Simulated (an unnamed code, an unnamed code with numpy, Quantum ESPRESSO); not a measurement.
# Quantum ESPRESSO and the unnamed code on the carriers of MgS, part 4 of 5

Wanted: the same band-edge quantities of MgS from two programs at one cell.

Quantum ESPRESSO 7.5 and the unnamed code; DFT LDA, scalar-relativistic, plane waves, GBRV ultrasoft pseudopotentials (the session's first sound run).

So far, bulk modulus (GPa): step 6 (deformation potentials, Quantum ESPRESSO) 61.5.

### 7. Zone-centre phonons and dielectric response, Quantum ESPRESSO (continued)

Normalised displacements of the dynamical-matrix file; no sum rule. The modes at Γ (shares of kinetic energy by element, %) (negative means imaginary):

```
mode  frequency (cm⁻¹)  symmetry  Mg %  S %
   1              -8.0   A_1 I+R    43   57
   2               8.6   E_1 I+R    43   57
   3               8.6   E_1 I+R    43   57
   4              84.9     E_2 R    44   56
   5              84.9     E_2 R    44   56
   6             264.3       B_1    32   68
   7             327.1   A_1 I+R    57   43
   8             334.8       B_1    68   32
   9             344.8     E_2 R    56   44
  10             344.8     E_2 R    56   44
  11             349.0   E_1 I+R    57   43
  12             349.0   E_1 I+R    57   43
```

Displacements in mode 4 (84.9 cm⁻¹), the largest set to 1:
```
Mg1 -1.00  0.00  0.00
Mg2  1.00  0.00  0.00
S3  -0.98  0.00  0.00
S4   0.98  0.00  0.00
```

Displacements in mode 8 (334.8 cm⁻¹), the largest set to 1:
```
Mg1  0.00  0.00 -1.00
Mg2  0.00  0.00  1.00
S3   0.00  0.00 -0.60
S4   0.00  0.00  0.60
```

The three lowest modes stand at up to 9 cm⁻¹ in size, where pure translations would give zero.

### 8. Modes, infrared intensities and the static constant, Quantum ESPRESSO

The dynamical matrix is diagonalised with the sum rule, and the modes' dipoles give the ionic part of the static constant.

dynmat.in reads:

```
 &input
    fildyn='g.dyn',
    asr='simple',
    fileig='dynmat.eig',
    lperm=.true.,
 /
```

Started as:

```console
$ dynmat.x -in dynmat.in > dynmat.out
```

Numbers of over 12 decimals in the logs are rounded to 6 here.

The log of the run:

```text
[banner, memory and clock lines left out]
Program DYNMAT v.7.5

     Reading Dynamical Matrix from file g.dyn
     ...Force constants read
     ...epsilon and Z* read
     A direction for q was not specified:TO-LO splitting will be absent

     Polarizability (A^3 units)
     multiply by 0.481424 for Clausius-Mossotti correction
        22.256839   -0.000000    0.000000
        -0.000000   22.256839    0.000000
         0.000000    0.000000   22.893353

     IR activities are in (D/A)^2/amu units

# mode   [cm-1]    [THz]      IR
    1     -0.00   -0.0000    0.0000
    2     -0.00   -0.0000    0.0000
    3      0.00    0.0000    0.0000
    4     84.44    2.5315    0.0000
    5     84.44    2.5315    0.0000
    6    264.36    7.9254    0.0000
    7    327.22    9.8099   12.5658
    8    334.97   10.0421    0.0000
    9    344.61   10.3310    0.0000
   10    344.61   10.3310    0.0000
   11    348.82   10.4574   11.6237
   12    348.82   10.4574   11.6237

Electronic dielectric permittivity tensor (relative, adimensional)
         4.201004   -0.000000    0.000000
        -0.000000    4.201004    0.000000
         0.000000    0.000000    4.292548

 ... with zone-center polar mode contributions
         6.532901    0.000000   -0.000000
         0.000000    6.532901   -0.000000
        -0.000000   -0.000000    7.157176

33 [cm-1]
 ( -0.000000   0.000000     0.000000   0.000000    -0.563484   0.000000   )
 (  0.000000   0.000000    -0.000000   0.000000    -0.563484   0.000000   )
 (  0.000000   0.000000    -0.000000   0.000000     0.427183   0.000000   )
 ( -0.000000   0.000000     0.000000   0.000000     0.427183   0.000000   )
     freq (    8) =      10.042108 [THz] =     334.968655 [cm-1]
 (  0.000000   0.000000     0.000000   0.000000    -0.607458   0.000000   )
 ( -0.000000   0.000000    -0.000000   0.000000     0.607458   0.000000   )
 ( -0.000000   0.000000    -0.000000   0.000000    -0.361933   0.000000   )
 (  0.000000   0.000000     0.000000   0.000000     0.361933   0.000000   )
     freq (    9) =      10.330999 [THz] =     344.605024 [cm-1]
 ( -0.556217   0.000000    -0.045860   0.000000     0.000000   0.000000   )
 (  0.556217   0.000000     0.045860   0.000000     0.000000   0.000000   )
 (  0.432719   0.000000     0.035677   0.000000    -0.000000   0.000000   )
 ( -0.432719   0.000000    -0.035677   0.000000     0.000000   0.000000   )
     freq (   10) =      10.330999 [THz] =     344.605024 [cm-1]
 (  0.045860   0.000000    -0.556217   0.000000    -0.000000   0.000000   )
 ( -0.045860   0.000000     0.556217   0.000000     0.000000   0.000000   )
 ( -0.035677   0.000000     0.432719   0.000000    -0.000000   0.000000   )
 (  0.035677   0.000000    -0.432719   0.000000     0.000000   0.000000   )
     freq (   11) =      10.457363 [THz] =     348.820088 [cm-1]
 ( -0.060974   0.000000     0.560176   0.000000    -0.000000   0.000000   )
 ( -0.060974   0.000000     0.560176   0.000000     0.000000   0.000000   )
 (  0.046225   0.000000    -0.424675   0.000000    -0.000000   0.000000   )
 (  0.046225   0.000000    -0.424675   0.000000     0.000000   0.000000   )
     freq (   12) =      10.457363 [THz] =     348.820088 [cm-1]
 ( -0.560176   0.000000    -0.060974   0.000000     0.000000   0.000000   )
 ( -0.560176   0.000000    -0.060974   0.000000    -0.000000   0.000000   )
 (  0.424675   0.000000     0.046225   0.000000     0.000000   0.000000   )
 (  0.424675   0.000000     0.046225   0.000000    -0.000000   0.000000   )
 **************************************************************************
```

Unit eigenvectors of the mass-weighted matrix after the sum rule; no LO-TO term. Modes at Γ, with each element's share of the kinetic energy:

```
mode  frequency (cm⁻¹)  symmetry  Mg %  S %
   1               0.0   A_1 I+R    43   57
   2               0.0   E_1 I+R    43   57
   3               0.0   E_1 I+R    43   57
   4              84.4     E_2 R    44   56
   5              84.4     E_2 R    44   56
   6             264.4       B_1    32   68
   7             327.2   A_1 I+R    57   43
   8             335.0       B_1    68   32
   9             344.6     E_2 R    56   44
  10             344.6     E_2 R    56   44
  11             348.8   E_1 I+R    57   43
  12             348.8   E_1 I+R    57   43
```

Each mode apart, no LO-TO term. Infrared lines, with heights relative to the strongest:

```
position (cm⁻¹)  lines merged    label  IR intensity, relative
             84             2    E_2 R                     0.0
            264             1      B_1                     0.0
            327             1  A_1 I+R                      54
            335             1      B_1                     0.0
            345             2    E_2 R                     0.0
            349             2  E_1 I+R                     100
```

ε₀ (ions relaxed, fixed cell):

```
6.53 0.00 0.00
0.00 6.53 0.00
0.00 0.00 7.16
```

The highest mode in this list at Γ, 348.8 cm⁻¹, has its largest share on Mg (57 % of the kinetic energy). The infrared spectrum is led by the line at 349 cm⁻¹ (E_1 I+R), followed by 327 (A_1 I+R).

### 9. Bands over the whole zone, the unnamed code

This step: DFT LDA, scalar-relativistic, plane waves, PAW; PAW set soft_1 (unnamed code).

input.yaml reads:

```yaml
crystal:
  lattice:
    - [3.9840645695, 0.0, 0.0]
    - [-1.9920322847, 3.4503011275, 0.0]
    - [0.0, 0.0, 6.35629086]
  atoms:
    - { symbol: Mg, position: [0.6666666667, 0.3333333333, 0.496539184] }
    - { symbol: Mg, position: [0.3333333333, 0.6666666667, 0.996539184] }
    - { symbol: S, position: [0.3333333333, 0.6666666667, 0.3784598155] }
    - { symbol: S, position: [0.6666666667, 0.3333333333, 0.8784598155] }
kpoints:
  mp_grid: { grid: [6, 6, 4] }
  band_path:
    path:
      - [[0.0, 0.0, 0.0], [0.5, 0.0, 0.0], [0.33333333, 0.33333333, 0.0], [0.0, 0.0, 0.0], [0.0, 0.0, 0.5], [0.5, 0.0, 0.5], [0.33333333, 0.33333333, 0.5], [0.0, 0.0, 0.5]]
      - [[0.5, 0.0, 0.5], [0.5, 0.0, 0.0]]
      - [[0.33333333, 0.33333333, 0.5], [0.33333333, 0.33333333, 0.0]]
    npoints: 8
hamiltonian:
  xc: lda
  pseudopotentials: { kind: paw, paw: { folder: soft_1 }, xc_functional: pbe }
scf:
  occupations: { method: gaussian, width: 0.01 }
  n_extra_bands: 10
output:
  eigenvalues: true
  boltztrap: { nscf_kmesh: [18, 18, 10] }
checkpoint:
  read: start.run
  write: ck
  compress: false
  write_wavefunctions: false
  write_every: 100000
```

Started as:

```console
$ dft run input.yaml --threads 4 --pin off --max-ram 9216MiB --backend cpu --events-out ev --progress --plain --runs-dir out
```

The log of the run:

```text
scf.n_extra_bands = 10 over 16 filled bands (N_el = 32.0): the run solves 26 bands
Engine: dft, aarch64-unknown-linux-gnu
Pseudopotentials: kind: paw
Pseudopotential: Mg, paw, valence charge 10, recommended cutoff 420 eV (normal), soft_1/Mg.paw
Pseudopotential: S, paw, valence charge 6, recommended cutoff 420 eV (normal), soft_1/S.paw
Functional definition: SPW92
  exchange = slater_x
  correlation = pw_c
[...]
--- Band table (eV; the first three rows and the last of 21) ---
  k-point 0: bands = [... 12 lower, 2.7509, 3.1923, 3.1923, 3.3370, 6.6868, 7.8995, 10.6900, 10.6900, ... 6 higher]
  k-point 1: bands = [... 12 lower, 2.8118, 2.8118, 3.1237, 3.1237, 7.3997, 8.0531, 10.6470, 10.6470, ... 6 higher]
  k-point 2: bands = [... 12 lower, 2.9639, 2.9639, 2.9639, 2.9639, 8.1718, 8.1718, 10.8357, 10.8357, ... 6 higher]
  k-point 20: bands = [... 12 lower, 1.2040, 1.2040, 2.7908, 2.7908, 8.9837, 8.9837, 9.5512, 9.5512, ... 6 higher]
[key lines of the parts left out:]
SCF converged after 2 iterations
Free energy (F): -5548.041431 eV
Fermi energy:    5.011920 eV
```

Elapsed: 11 s, on 4 threads; peak memory 0.48 GiB.

This step gave:

| Quantity | Value |
| --- | --- |
| free energy | -5548.0414 eV |
| energy per atom | -1387.0104 eV |
| volume per atom | 21.84 Å³/atom |
| gap on the ground-state mesh | 3.350 eV |
| direct gap on the ground-state mesh | 3.350 eV |

The electronic bands at the labelled points (eV, zero at the Fermi level of the run; v1 is the highest filled band, c1 the lowest empty one):

```
    point     v4     v3     v2     v1    c1    c2    c3    c4
        Γ  -2.26  -1.82  -1.82  -1.68  1.68  2.89  5.68  5.68
  halfway  -3.26  -2.67  -1.97  -1.97  3.23  3.69  4.77  5.49
        M  -3.68  -2.98  -2.68  -2.15  2.84  3.34  4.02  5.67
  halfway  -3.58  -3.43  -2.77  -2.63  3.18  3.83  4.70  5.76
        K  -4.08  -3.12  -3.11  -3.11  2.90  5.21  5.63  5.63
  halfway  -3.72  -2.79  -2.25  -2.06  3.80  4.35  4.53  4.67
        Γ  -2.26  -1.82  -1.82  -1.68  1.68  2.89  5.68  5.68
  halfway  -2.20  -2.20  -1.89  -1.89  2.39  3.04  5.63  5.63
        A  -2.05  -2.05  -2.05  -2.05  3.16  3.16  5.82  5.82
  halfway  -2.64  -2.64  -2.35  -2.35  3.53  3.53  5.02  5.02
        L  -2.60  -2.60  -2.53  -2.53  2.77  2.77  4.47  4.47
  halfway  -3.27  -3.27  -2.30  -2.30  3.33  3.33  4.85  4.85
        H  -3.81  -3.81  -2.22  -2.22  3.97  3.97  4.54  4.54
  halfway  -2.77  -2.77  -2.44  -2.44  3.76  3.76  5.14  5.14
        A  -2.05  -2.05  -2.05  -2.05  3.16  3.16  5.82  5.82
jump to L  -2.60  -2.60  -2.53  -2.53  2.77  2.77  4.47  4.47
  halfway  -3.23  -2.87  -2.41  -2.29  2.63  3.00  4.88  4.97
        M  -3.68  -2.98  -2.68  -2.15  2.84  3.34  4.02  5.67
jump to H  -3.81  -3.81  -2.22  -2.22  3.97  3.97  4.54  4.54
  halfway  -4.18  -3.35  -2.62  -2.62  3.43  4.62  4.62  5.14
        K  -4.08  -3.12  -3.11  -3.11  2.90  5.21  5.63  5.63
```

On this path the gap is direct, 3.35 eV, with the valence top at Γ and the conduction bottom at Γ.

### 10. Effective masses, the unnamed code

input.yaml, the sections that differ from step 9:

```yaml
kpoints:
  mp_grid: { grid: [6, 6, 4] }
output:
  eigenvalues: true
  eigenstates:
    kpoints:
      - [0.0, 0.0, 0.0]
      - [0.005072669, -0.002536334, 0.0]
      - [0.0, 0.00439306, 0.0]
      - [0.0, 0.0, 0.008093081]
      - [0.003586918, 0.001312903, 0.0]
      - [0.003586918, -0.004899822, 0.0]
      - [0.003586918, -0.001793459, 0.005722672]
      - [0.003586918, -0.001793459, -0.005722672]
      [... 151 more points cut here ...]
# crystal, hamiltonian, scf, checkpoint: as in step 9
```

The log of the run:

```text
[...]
Crystal: 4 atoms, lattice volume = 87.375 Å³
Basis set: ecut = 420 eV, 1725 PW (Γ)
Bands: 26, of which v1, the nominal top of the filled ones, is band 16 counted from 1 (15 counted from 0)
Symmetry: 12 space group operations
[...]
k-points: 21 of 144 (time reversal used)
[...]
--- Band table (eV; the first three rows and the last of 21) ---
  k-point 0: bands = [... 12 lower, 2.7509, 3.1923, 3.1923, 3.3370, 6.6868, 7.8995, 10.6900, 10.6900, ... 6 higher]
  k-point 1: bands = [... 12 lower, 2.8118, 2.8118, 3.1237, 3.1237, 7.3997, 8.0531, 10.6470, 10.6470, ... 6 higher]
  k-point 2: bands = [... 12 lower, 2.9639, 2.9639, 2.9639, 2.9639, 8.1718, 8.1718, 10.8357, 10.8357, ... 6 higher]
  k-point 20: bands = [... 12 lower, 1.2040, 1.2040, 2.7908, 2.7908, 8.9837, 8.9837, 9.5512, 9.5512, ... 6 higher]
[key lines of the parts left out:]
SCF converged after 2 iterations
Free energy (F): -5548.041431 eV
Fermi energy:    5.011920 eV
```

Elapsed: 7.5 s, on 4 threads; peak memory 0.43 GiB; 29 s of CPU time.

This step gave:

```
gap                             : 3.350 eV
least direct gap at the extrema : 3.350 eV
```

Principal masses from central differences at 0.008 and 0.03 1/Å; none where several bands meet, where no mass tensor could be fitted or where the gap at the point is too small for a parabola. Band extrema:

```
      band          point  k1    k2      k3  valleys in the zone  degeneracy  E - E_VBM (eV)  direct gap there (eV)  m1 (m_e)  m2 (m_e)  m3 (m_e)  DOS mass of one valley (m_e)  conductivity mass (m_e)  non-parabolicity (1/eV)
conduction              Γ   0     0       0                    1           1            3.35                   3.35     0.244     0.253     0.253                          0.25                     0.25                        -
conduction  (0,-0.5,0.34)   0  -0.5  0.3413                    6           1           4.221                  4.905     0.353     0.391     0.984                         0.514                    0.468                        -
   valence              Γ   0     0       0                    1           1               0                   3.35      0.24      3.45      3.45                          1.42                    0.633                        -
```

Cartesian directions of the cell. Directional masses, by row:

```
      band          point  branch from the edge  offset from the edge (eV)  m along 100 (m_e)  m along 010 (m_e)  m along 001 (m_e)  m along 110 (m_e)  m along 101 (m_e)  m along 011 (m_e)  m along 111 (m_e)
conduction              Γ                     1                          0              0.253              0.253              0.244              0.253              0.249              0.249               0.25
conduction  (0,-0.5,0.34)                     1                          0               0.39              0.981              0.354              0.563              0.371              0.519              0.467
   valence              Γ                     1                          0               3.26               3.26              0.239               3.26              0.447              0.447              0.648
```

The refined gap is 3.350 eV, within a few meV of the value on the ground-state mesh.

### 11. Transport from the interpolated bands, the unnamed code

This step: DFT LDA, scalar-relativistic, plane waves, PAW; PAW set soft_1 (unnamed code with numpy post-processing).

This step gave:

| Item | Value |
| --- | --- |
| electron density-of-states mass at 300 K | 0.253 m_e, all valleys; rough where light |
| gap used | 3.350 eV |

Mean of the diagonal. Seebeck coefficient against n-type doping:

```
n-type doping (cm^-3)  300 K (μV/K)  600 K (μV/K)  900 K (μV/K)
               1.0e17          -514          -606          -661
               1.0e18          -318          -408          -463
               3.0e18          -228          -315          -369
               1.0e19          -139          -218          -269
               3.0e19         -77.6          -138          -184
               1.0e20         -37.7         -73.4          -106
               3.0e20         -19.2         -38.8         -62.3
               1.0e21         -31.9         -56.1             -
```

Mean of the diagonal. The Seebeck coefficient by p-type doping:

```
p-type doping (cm^-3)  300 K (μV/K)  600 K (μV/K)  900 K (μV/K)
               1.0e17           767           909           999
               1.0e18           568           710           801
               3.0e18           474           616           706
               1.0e19           372           513           603
               3.0e19           281           420           509
               1.0e20           190           322           408
               3.0e20           129           242           319
               1.0e21          94.2           171           233
```

Settings: bands on 18×18×10 points, 1432 star functions (5 a point), sums on 108×108×60; no shift of the gap.

The thermal density-of-states mass of electrons, 0.25 mₑ, agrees with 0.25 mₑ from the curvature and the valley count.

### 12. Deformation potentials, the unnamed code

Numbers from this step:

```yaml
modulus_for_uniform_scaling_voigt: 61.7 GPa
conduction_volume_potential: -2.411 eV, from the deepest semicore band
valence_volume_potential: 2.583 eV, from the deepest semicore band
longitudinal_constants: 89.3, 89.3, 81.8 GPa, along x, y and z of the run's Cartesian frame, ions relaxed
effective_acoustic_potentials: 2.61, 3.73 eV, electrons and holes, as the scattering model takes them: the volume part, with a shear part where a uniaxial potential or b and d were obtained; below cubic symmetry the r.m.s. over the strain directions that were run, each counted once
bulk_modulus: 61.4 GPa
volume_deformation_potential_of_the_gap: -4.994 eV, dE_gap/dlnV
pressure_coefficient_of_the_gap: 74.6 meV/GPa
```

[end of part 4 of 5]

[Launcher and loader lines and one remark on files are left out of these logs.]

[Logs are printed without paths, hosts, clocks, repeated set-up lines and the standing remarks that a program may print on its own settings, such as how far it seeks lower states.]

[Hosts, paths, dates, database ids (printed as entryN), source tags and the programs' standing remarks are cut or masked in the printed files.]
